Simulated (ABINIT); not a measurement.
# CsPbCl3 (Pm-3m): Bethe-Salpeter spectra with ABINIT, part 2 of 2

Wanted: excitons and ε₂ of CsPbCl3 (Pm-3m).

ABINIT 10.8.3; PBE and many-body steps on it, plane waves. Known limits of the many-body steps: not at the basis limit; no spin-orbit coupling; coarse k mesh; bindings not settled in the k mesh.

So far. Step 12 (Empty states on the mesh, 4×4×4 mesh, 43 bands): On this mesh the gap is 2.230 eV.

**13. Denser, shifted k mesh (4×4×4)**

This step: Bethe-Salpeter equation on PBE with a scissors shift, plane waves, norm-conserving pseudopotentials.

Contents of run.abi:

```
acell 3*1.0 Angstrom
rprim 
  5.605000000000 0.000000000000 0.000000000000
  0.000000000000 5.605000000000 0.000000000000
  0.000000000000 0.000000000000 5.605000000000
ntypat 3
znucl 55 82 17
natom 5
typat 1 2 3 3 3
xred 
  0.000000000000 0.000000000000 0.000000000000
  0.500000000000 0.500000000000 0.500000000000
  0.500000000000 0.500000000000 0.000000000000
  0.000000000000 0.500000000000 0.500000000000
  0.500000000000 0.000000000000 0.500000000000
pp_dirpath "pseudos"
pseudos "Cs.upf, Pb.upf, Cl.upf"
ecut 32
ngkpt 4 4 4
nshiftk 1
shiftk 0.11 0.21 0.31
kptopt 3
chksymbreak 0
istwfk *1
occopt 1
irdwfk 1
optdriver 99
bs_calctype 1
mbpt_sciss 1.256 eV
bs_loband 18
nband 36
bs_exchange_term 1
bs_coulomb_term 21
bs_coupling 0
bs_algorithm 2
bs_freq_mesh 0 9 0.05 eV
zcut 0.15 eV
ecuteps 3
ecutwfn 16
inclvkb 2
mdf_epsinf 3.43
irdden 1
bs_haydock_niter 300
bs_haydock_tol -0.02 0
indata_prefix "in"
outdata_prefix "out"
tmpdata_prefix "tmp"
```

Launch:

```bash
$ OMP_NUM_THREADS=1 mpirun -n 4 abinit run.abi > log
```

This step gave:

| Item | Value |
| --- | --- |
| direct gap of the transition levels | 3.486 eV |
| transitions in the window | 5760 |
| Coulomb term of one mesh cell | 0.5313 eV |

Mean over the three Cartesian directions of q; broadening 0.15 eV; transition window only. Limits: finite bands, cutoff and mesh; no spin-orbit coupling; exciton not shown settled in the k mesh. The ε₂ by photon energy; read off at these points:

| photon energy (eV) | BSE | no electron-hole interaction | Kohn-Sham, no shift |
| --- | --- | --- | --- |
| 0.000 | 0 | 0 | 0 |
| 0.250 | 0.0102 | 0.00453 | 0.0112 |
| 0.500 | 0.0210 | 0.00917 | 0.0232 |
| 0.750 | 0.0330 | 0.0142 | 0.0371 |
| 1.000 | 0.0471 | 0.0196 | 0.0546 |
| 1.250 | 0.0648 | 0.0258 | 0.0787 |
| 1.500 | 0.0882 | 0.0331 | 0.117 |
| 1.750 | 0.122 | 0.0420 | 0.192 |
| 2.000 | 0.174 | 0.0534 | 0.416 |
| 2.250 | 0.269 | 0.0687 | 1.21 |
| 2.500 | 0.490 | 0.0909 | 1.09 |
| 2.750 | 1.31 | 0.127 | 1.55 |
| 3.000 | 3.31 | 0.199 | 1.90 |
| 3.250 | 2.79 | 0.415 | 3.33 |
| 3.500 | 3.65 | 1.21 | 3.20 |
| 3.750 | 5.34 | 1.09 | 3.07 |
| 3.850 | 5.78 | 1.29 | 2.95 |
| 4.000 | 4.58 | 1.56 | 3.17 |
| 4.250 | 3.41 | 1.89 | 3.49 |
| 4.400 | 3.49 | 2.71 | 3.66 |
| 4.500 | 3.24 | 3.32 | 3.42 |
| 4.750 | 3.88 | 3.22 | 3.31 |
| 4.900 | 4.31 | 3.19 | 3.02 |
| 5.000 | 3.98 | 3.09 | 2.97 |
| 5.250 | 2.88 | 3.17 | 3.04 |
| 5.500 | 2.66 | 3.49 | 2.70 |
| 5.650 | 2.23 | 3.66 | 2.46 |
| 5.750 | 2.08 | 3.44 | 2.38 |
| 6.000 | 1.97 | 3.32 | 2.29 |
| 6.250 | 1.65 | 2.98 | 2.36 |
| 6.500 | 2.03 | 3.04 | 2.36 |
| 6.600 | 2.21 | 3.02 | 2.28 |
| 6.750 | 1.90 | 2.72 | 2.20 |
| 7.000 | 2.04 | 2.39 | 2.17 |
| 7.250 | 1.70 | 2.29 | 2.12 |
| 7.500 | 2.07 | 2.37 | 2.21 |
| 7.750 | 1.94 | 2.36 | 2.66 |
| 8.000 | 1.91 | 2.21 | 3.23 |
| 8.050 | 1.91 | 2.19 | 3.24 |
| 8.250 | 2.16 | 2.17 | 2.98 |
| 8.400 | 2.53 | 2.11 | 2.82 |
| 8.500 | 2.38 | 2.12 | 2.66 |
| 8.750 | 1.98 | 2.2 | 2.21 |
| 9.000 | 1.93 | 2.64 | 1.97 |

**14. Screening cutoff above the file's**

Changes to run.abi since step 13:

```diff
@@ -18,6 +18,6 @@
 ecut 32
-ngkpt 4 4 4
+ngkpt 2 2 2
 nshiftk 1
-shiftk 0.11 0.21 0.31
-kptopt 3
+shiftk 0 0 0
+kptopt 1
 chksymbreak 0
@@ -29,17 +29,14 @@
 mbpt_sciss 1.256 eV
-bs_loband 18
-nband 36
+bs_loband 25
+nband 29
 bs_exchange_term 1
-bs_coulomb_term 21
+bs_coulomb_term 11
 bs_coupling 0
-bs_algorithm 2
-bs_freq_mesh 0 9 0.05 eV
+bs_algorithm 1
+bs_freq_mesh 0 6 0.05 eV
 zcut 0.15 eV
-ecuteps 3
+ecuteps 13.2
 ecutwfn 16
 inclvkb 2
-mdf_epsinf 3.43
-irdden 1
-bs_haydock_niter 300
-bs_haydock_tol -0.02 0
+irdscr 1
 indata_prefix "in"
```

The run ended normally, though the input holds a fault or crude settings.

The fault put into this input: screening cutoff above the file's.

**15. The runs together**

| run | mesh | transitions | broadening (eV) | direct gap (eV) | lowest state (eV) | binding (eV) | mesh cell's term (eV) | tallest peak (eV) | height |
| --- | --- | --- | --- | --- | --- | --- | --- | --- | --- |
| excitons | 2×2×2 | 720 | 0.15 | 3.188 | 2.582 | 0.606 | 0.505 | 2.60 | 30.1 |
| triplet (no exchange term) | 2×2×2 | 168 | 0.15 | 3.188 | 2.449 | 0.739 | 0.505 | - | - |
| beyond Tamm-Dancoff | 2×2×2 | 168 | 0.15 | 3.188 | 2.590 | 0.598 | 0.505 | 2.60 | 28.6 |
| model screening | 2×2×2 | 720 | 0.15 | 3.188 | - | - | 1.063 | 2.20 | 25.2 |
| denser, shifted k mesh (4×4×4) | 4×4×4 | 5760 | 0.15 | 3.486 | - | - | 0.531 | 3.85 | 5.78 |
| denser, shifted k mesh (4×4×4) | 4×4×4 | 5760 | 0.15 | 3.486 | - | - | 0.531 | 3.85 | 5.78 |

**16. Summary of results**

| Quantity | Value |
| --- | --- |
| excitons | lowest state 2.582 eV (not settled in the k mesh) |
| triplet (no exchange term) | lowest state 2.449 eV (not settled in the k mesh) |
| beyond Tamm-Dancoff | lowest state 2.590 eV (not settled in the k mesh) |
| model screening | tallest peak 2.2 eV |
| denser, shifted k mesh (4×4×4) | tallest peak 3.9 eV |
| denser, shifted k mesh (4×4×4) | tallest peak 3.9 eV |

In words: On the 2×2×2 mesh the lowest exciton lies at 2.582 eV, 0.606 eV below the direct gap; one cell of the mesh carries a screened Coulomb term of 0.51 eV, so this binding is not shown settled. Triplet (no exchange term), against «excitons (2×2×2)»: the lowest state moves by −0.134 eV (keys changed: bs_loband, nband, bs_exchange_term and bs_freq_mesh). Triplets are dark. Beyond Tamm-Dancoff, against «excitons (2×2×2)»: the lowest state moves by +0.008 eV (keys changed: bs_loband, nband, bs_coupling and bs_freq_mesh). Model screening, against «excitons (2×2×2)»: the tallest peak goes from 2.60 eV to 2.20 eV (keys changed: bs_coulomb_term, bs_algorithm, irdscr, mdf_epsinf, irdden, bs_haydock_niter and bs_haydock_tol). Denser, shifted k mesh (4×4×4), against «model screening (2×2×2)»: the tallest peak goes from 2.20 eV to 3.85 eV (keys changed: ngkpt, shiftk, kptopt and ecuteps). Denser, shifted k mesh (4×4×4), against «denser, shifted k mesh (4×4×4)»: the tallest peak stays. For «beyond Tamm-Dancoff» the program prints the energy to 0.01 eV alone, so further digits and smaller shifts mean nothing. A rigid shift treats all transitions alike. In the G0W0 table the openings from the upper filled bands to the empty bands at the same k run from +1.25 to +1.77 eV (median +1.42), where the shift is +1.26 eV, so peaks stand off by such differences. Lines within a few meV of each other can be one level split by numerical noise, or distinct levels. Screening is static and electronic alone, and only transitions inside the band window count. The 2×2×2 mesh is coarse for this cell, which bears on the long-range parts of exchange and screening. Where an edge is built on 6p states of lead, bismuth or thallium, scalar-relativistic gaps usually stand too wide, by a few tenths to over one eV. The many-body steps are scalar-relativistic: spin-orbit coupling is not in them.

[Paths, hosts, dates, memory and timing lines, banners, echoed tables and standing remarks are left out of the program output.]

[Logs are printed without paths, hosts, clocks, repeated set-up lines and the standing remarks that a program may print on its own settings, such as how far it seeks lower states.]

[Runs of the session that timed out or met a known fault of the program may be left out.]

[Hosts, paths, dates, database ids (printed as entryN), source tags and the programs' standing remarks are cut or masked in the printed files.]

[G0W0 gaps are taken among the corrected bands and points alone; a level outside them can change the order at an edge.]

[Where the unnamed code stands beside ABINIT at settings called matched, ABINIT's density can come from a denser mesh and the files from another edition; pairs whose starting gaps differed by over 0.03 eV were left out, so agreement reads better than it is.]
